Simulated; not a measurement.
# Si3N4 (P6_3/m): Zn_Si, q = −2, part 2 of 2

How does the lattice of Si3N4 (P6_3/m) respond to Zn_Si at charge −2, and which states lie at the filling edge? The model is a cell of 126 host atoms with 1 Si taken out and 1 Zn put in.

Plane-wave PAW DFT, PBEsol; relaxation and single points of a defect supercell at fixed charge in a uniform background.

So far: Set-up; Relaxing the atoms, PBEsol.

## (3) Single point

Level of this step: plane-wave PAW DFT, PBEsol; single point of a charged defect supercell on the structure relaxed with PBEsol; PAW set soft_1.

Defect states can disperse in a cell of this size, so the energy is taken again at a 2×2×2 shifted mesh, on the relaxed structure. This run also reports how far each state near the gap is spread.

The sampling is now a 2×2×2 shifted mesh.

File qm2.point/input.yaml:

```yaml
crystal:
  checkpoint: "../qm2.relax.run"
  host: checkpoint
total_charge: -2
basis:
  ecutwfc: 420
  xc_grid: 2
hamiltonian:
  xc: pbesol
  pseudopotentials: { kind: paw, paw: { folder: soft_1 }, xc_functional: pbe }
kpoints:
  mp_grid: { grid: [2, 2, 2], shift: [0.5, 0.5, 0.5] }
scf:
  occupations: { method: fermi_dirac, width: 0.01 }
  max_iter: 100
output:
  forces: true
  eigenvalues: true
  charged_corrections:
    epsilon: [4.29, 4.29, 4.37]
    static_epsilon: [8.29, 8.29, 8.25]
    defect_position: [0.352834, 0.473222, 0.583333]
  eigenstates: { localisation: true }
  populations: true
  band_densities: [{ bands: [v1, v1] }, { bands: [c1, c1] }]
  write_density: true
  write_potential: true
  volumetric_format: npy
  elf: true
checkpoint:
  read: "../qm2.relax.run"
  write: "../qm2.point.run"
  compress: false
  write_wavefunctions: false
  write_every: 100000
```

Command:

```sh
$ dft run input.yaml --threads 4 --pin off --max-ram 15073MiB --backend cpu --events-out ev --progress --plain --runs-dir out
```

Numbers of over 12 decimals in the logs are rounded to 6 here.

What it wrote:

```text
[...]
crystal.checkpoint: the structure is that of <dir>, a `relax` run, at its step 7: its result, under pbesol at a charge of -2 e; 126 atoms read, 0 with a starting moment; crystal.structure_sha256 for this input is
[...]
Crystal: 126 atoms, lattice volume = 1318.628 Å³
Basis set: ecut = 420 eV, 25805 PW (Γ), exchange–correlation on 180×180×120 points (8 copies of the dense FFT grid, shifted against one another)
Bands: 419, of which v1, the nominal top of the filled ones, is band 293 counted from 1 (292 counted from 0)
Symmetry: 1 space group operations
[...]
k-points: 4 of 8 (time reversal used)
[...]
SCF iter   4: F=-63601.081376 eV  HF=-63601.081376 eV  |F-HF|=1.93e-8  |Δ(HF+E_count)|=   4.38e-8  Δρ=1.09e-6  dr2=2.43e-8  ethr=1.71e-11  ⟨swp⟩=15.5  Hψ=11358  notcnv=0
SCF 1 converged in 4 iterations: F = -63601.081376 eV  dr2 = 2.43e-8
[...]
SCF converged after 4 iterations
Free energy (F): -63601.081376 eV
[...]
Internal energy: -63601.081376 eV  (E = F + TS)
E sigma→0 (E₀):  -63601.081376 eV
Fermi energy:    10.522737 eV
[...]
--- Forces (eV/Å), atoms counted from 1 ---
  atom   1  Si    -0.00137037    -0.00407553     0.00655324
  atom   2  Si    -0.00278235     0.00439764    -0.01181017
  [... 41 atoms left out ...]
  atom  44  Zn     0.00597897     0.01873291    -0.00510554
  [... 4 atoms left out ...]
  atom  49  Si     0.00801105    -0.00041907     0.00550106
  [... 2 atoms left out ...]
  atom  52  Si    -0.01104237    -0.00556055     0.00129364
  [... 3 atoms left out ...]
  atom  56  Si     0.00671176     0.00009471     0.00102675
  [... 5 atoms left out ...]
  atom  62  N     -0.00835754     0.01691572    -0.00318333
  [... 4 atoms left out ...]
  atom  67  N      0.01483618    -0.00447835     0.00243535
  [... 3 atoms left out ...]
  atom  71  N     -0.00083302    -0.00719768    -0.00275982
  [... 14 atoms left out ...]
  atom  86  Si    -0.00268253    -0.00355481     0.00530297
  [... 26 atoms left out ...]
  atom 113  N      0.00564962    -0.00781107     0.00917712
  [... 13 atoms left out ...]
  max |Σ_I F_I| component: 3.51e-6 eV/Å
[...]
F Makov-Payne    = n/a  (the rows are of the electrons' constant alone; dft place-levels tells what screens the charge)
[...]
--- Band table (eV) ---
[...]
[... further k-points left out ...]
--- Löwdin populations: 126 sites ---
  site symbol       q [e]
     0     Si      2.6533
     1     Si      2.6782
  [... 41 atoms left out ...]
    43     Zn     10.4789
  [... 4 atoms left out ...]
    48     Si      2.6704
  [... 2 atoms left out ...]
    51     Si      2.6760
  [... 3 atoms left out ...]
    55     Si      2.6769
  [... 5 atoms left out ...]
    61      N      6.0863
  [... 4 atoms left out ...]
    66      N      6.0801
  [... 3 atoms left out ...]
    70      N      6.0833
  [... 14 atoms left out ...]
    85     Si      2.6781
  [... 26 atoms left out ...]
   112      N      6.0834
  [... 13 atoms left out ...]
  spilling = 0.014215 (of n_electrons = 586.000000)
--- Band densities, each state counted as filled ---
  window                                       electrons  max residual (eV)  cut levels
  bands: [v1, v1]                               2.000000             1.6e-9           0
  bands: [c1, c1]                               2.000000             1.3e-4           0
```

The job ended after 3.6 min (4 threads of Arm Neoverse V1, shared host; peak memory 9 GiB; 14 min of CPU time).

Under PBEsol at a 2×2×2 shifted mesh the largest force component on this structure is 0.02 eV/Å.

From eigenstates.tsv, first k-point; energies on the run's zero. The participation number counts the atoms that a state is spread over, of 126; bands count from 0.

```tsv
spin	band	energy (eV)	occupation	participation	largest share on	share
both	287	7.739	2.00	40.7	N64	0.10
both	288	7.823	2.00	36.0	N106	0.07
both	289	7.991	2.00	10.6	N71	0.21
both	290	8.246	2.00	7.8	N67	0.29
both	291	8.261	2.00	11.2	N113	0.17
both	292	8.444	2.00	4.6	N62	0.44
both	293	12.594	0.00	90.8	Si3	0.02
both	294	12.692	0.00	96.2	Si100	0.03
both	295	12.706	0.00	97.1	Si13	0.03
both	296	12.845	0.00	70.9	Si51	0.03
both	297	12.909	0.00	82.1	Si45	0.03
```

Under PBEsol at the first k-point of a 2×2×2 shifted mesh, the highest filled state is spread over 5 of 126 atoms, and the lowest empty one, 4.15 eV above it, is spread over 91 of 126 atoms.

Valence electrons by atom (Löwdin), nearest atoms first, with the excess over far atoms of the same element, which can also hold differences between inequivalent host sites (the log counts sites from 0):

```tsv
atom	distance from the centre (Å)	electrons	excess
Zn44	0.04	10.479	-
N67	1.89	6.080	0.168
N62	1.92	6.086	0.174
N71	1.92	6.083	0.171
N113	1.93	6.083	0.171
Si2	2.90	2.678	0.024
Si86	2.90	2.678	0.024
Si56	3.02	2.677	0.023
```

Smooth density of the highest filled band in the ab plane at fractional z = 0.583, through the centre, with atoms of Si and Zn and N within 0.45 Å of it.

Ten steps, logarithmic in the rise over the least value, from '0' (0.00 Å⁻³) to '9' (0.28 Å⁻³), each cell a mean:
```
1111111111111111111111111111111111111
1111111111111111111111111111111111111
1111111111111111111111111111111111111
1111111111111111111111111111111111111
1111111111111111111111111111111111111
1111111111111111111111111111111111111
1111111111111111111211111111111111111
1111111111111111111111111111111111111
1111111111111111111111111111111111111
1111111111111111111111111111111111111
1111111111111111111111111111111111111
1111111232113761111111111111111111111
1111111332107960111111111111111111111
1111123311126511111111111111111111111
1111122111111321111111111111111111111
1111111111258752111111111111111111111
1111111112479732111111111111111111111
1111111112454211111111111111111111111
1111111122211111111111111111111111111
1111111111111111111111111111111111111
1111111111111111111111111111111111111
1111111111111111111111111111111111111
1111111111111111111111111111111111111
1111111111111111111111111111111111111
```
Columns run along a (13.2 Å), rows up along b (13.2 Å). Atoms in or near the plane, at fractional coordinates: Si at (0.02, 0.81), Zn at (0.36, 0.47), Si at (0.68, 0.14), Si at (0.19, 0.21), Si at (0.53, 0.88), Si at (0.86, 0.55), Si at (0.12, 0.65), Si at (0.45, 0.31), Si at (0.79, 0.98), N at (0.00, 0.67), N at (0.33, 0.32), N at (0.67, 0.00), N at (0.20, 0.45), N at (0.54, 0.12) and more.

Smooth density of the lowest empty band in the ab plane at fractional z = 0.583, through the centre, with atoms of Si and Zn and N within 0.45 Å of it.

Ten steps, logarithmic in the rise over the least value, from '0' (0.00 × 1e-2 Å⁻³) to '9' (1.07 × 1e-2 Å⁻³), each cell a mean:
```
1222147888654555544444445655556654210
2432368887666776544443224555434432111
5652467765567765323333223455444313322
7642455434434432455322113457776368635
6533332478741124564234214678986488556
5333322456521234432454235788873443566
4433344433211222212431245666532312443
6422456764211111100112222223444210136
5543357653211111000223234667664211245
4554145432101110001223467888753233333
4554101111111210001123578887534556533
4554310232222320000024445653366666423
4554314543224530000368973113566555433
4444236522212211122358852123442577533
3332023200001222456542210112125775344
1233321000024533567874200001123456653
4565431232356522578864200111135787642
7776423443245433245432112342157776535
7765234543113455554212225664356654346
5532566664124678886366357753455433334
1124666553146799985896477643332136873
1123435643246899966973676433322347863
1112368843345787635524554564355434421
0123454567632444433223356763466654211
```
Columns run along a (13.2 Å), rows up along b (13.2 Å). Atoms in or near the plane, at fractional coordinates: Si at (0.02, 0.81), Zn at (0.36, 0.47), Si at (0.68, 0.14), Si at (0.19, 0.21), Si at (0.53, 0.88), Si at (0.86, 0.55), Si at (0.12, 0.65), Si at (0.45, 0.31), Si at (0.79, 0.98), N at (0.00, 0.67), N at (0.33, 0.32), N at (0.67, 0.00), N at (0.20, 0.45), N at (0.54, 0.12) and more.

ELF in the ab plane at fractional z = 0.583, through the centre, with atoms of Si and Zn and N within 0.45 Å of it. It is the smooth field of the valence electrons, not physical close to the nuclei.

Ten even steps from '0' (0.00) to '9' (0.88), each cell a mean:
```
0001122100000000000126985796331210000
0000000000000000012127986542222100121
2122210012332100122223421112211025775
2122211378875201222467652000001588997
3212115874685101236998984000026843896
5763138855873000379626861000148868963
9985259998730001589767510000147885348
3797235653100001467752000000013211476
6983322210000000011100000000000114895
6522221001110000000000000000012226997
1122210246631111110002333200122232431
0000025789721001110268886300221367652
0001377458510001102784587200125998984
0002686577200012116974885100269725872
0002589862135676348999751001489767620
0001244212686698324653200001367763100
0000000137953795321210000000011110000
0000022148987752222100110000000000000
2101222325533222210025653222210001233
4101222455310000002689985122210168887
3001248999841000147736983322102785488
1001488448830000268658843675215985786
0003797577300000268985369987437999752
0014788752000000134311574389523554200
```
Columns run along a (13.2 Å), rows up along b (13.2 Å). Atoms in or near the plane, at fractional coordinates: Si at (0.02, 0.81), Zn at (0.36, 0.47), Si at (0.68, 0.14), Si at (0.19, 0.21), Si at (0.53, 0.88), Si at (0.86, 0.55), Si at (0.12, 0.65), Si at (0.45, 0.31), Si at (0.79, 0.98), N at (0.00, 0.67), N at (0.33, 0.32), N at (0.67, 0.00), N at (0.20, 0.45), N at (0.54, 0.12) and more.

From the caveats of place-levels on the PBEsol run of this state at a 2×2×2 shifted mesh, each cut to its opening words:

- charge −2: it parts from the run at its places by a charge that spreads by about 2.6 Å along one vector (1.5 Å or more is wide), by its potential at epsilon [4.29, 4.29, [...]

## (4) Summary of results

| Property | Result |
| --- | --- |
| charge | −2 |
| total moment | none, the run has no spin polarisation |
| energy gained in the first finished relaxation of this state as set up | 7.00 eV, from the randomly displaced start |
| largest displacement from the ideal sites | 0.19 Å |
| neighbours of Zn44 | N 1.91, N 1.91, N 1.92, N 1.93, Si 2.90, Si 2.90 Å |
| move of Zn44 off its site | 0.04 Å |
| highest filled state at the first k-point | spread over 5 of 126 atoms |
| lowest empty state at the first k-point | 4.15 eV above it, spread over 91 of 126 atoms |

**Reading.** At charge −2 the cell relaxes by 7.00 eV from its start (a figure that depends in part on that start) in its first finished relaxation; after the last one (PBEsol) atoms stand up to 0.19 Å from the ideal sites; at the first k-point the highest filled state is spread over 5 of 126 atoms and the lowest empty one lies 4.15 eV above it. place-levels (PBEsol) holds charge −2 at 0 μB, and puts (−1/−2) at 0.76 eV above the valence top, with a gap of 4.19 eV. The energy fell by 7.005 eV from the randomly displaced start; against the sites as typed, N71 ends farthest off, by 0.19 Å, once the mean shift is taken out. Against a neutral run at the same places, place-levels reads the difference in charge as wide (2.62 Å where it is widest against the cell, wide from 1.51 Å); the carrier so read can be that of either run. Keep in mind: the images are only 8.7 Å apart; PBEsol makes the gap too small and tends to spread out bound carriers.

[Logs are printed without paths, hosts, clocks, repeated set-up lines and the standing remarks that a program may print on its own settings, such as how far it seeks lower states.]

[Hosts, paths, dates, database ids (printed as entryN), source tags and the programs' standing remarks are cut or masked in the printed files.]

[A defect's name tells the site on which it was built; relaxed atoms can leave that site.]

[For some hosts the program warned that the k-mesh of the response run may be too coarse for force constants and the static dielectric constant; such warnings are not shown here.]
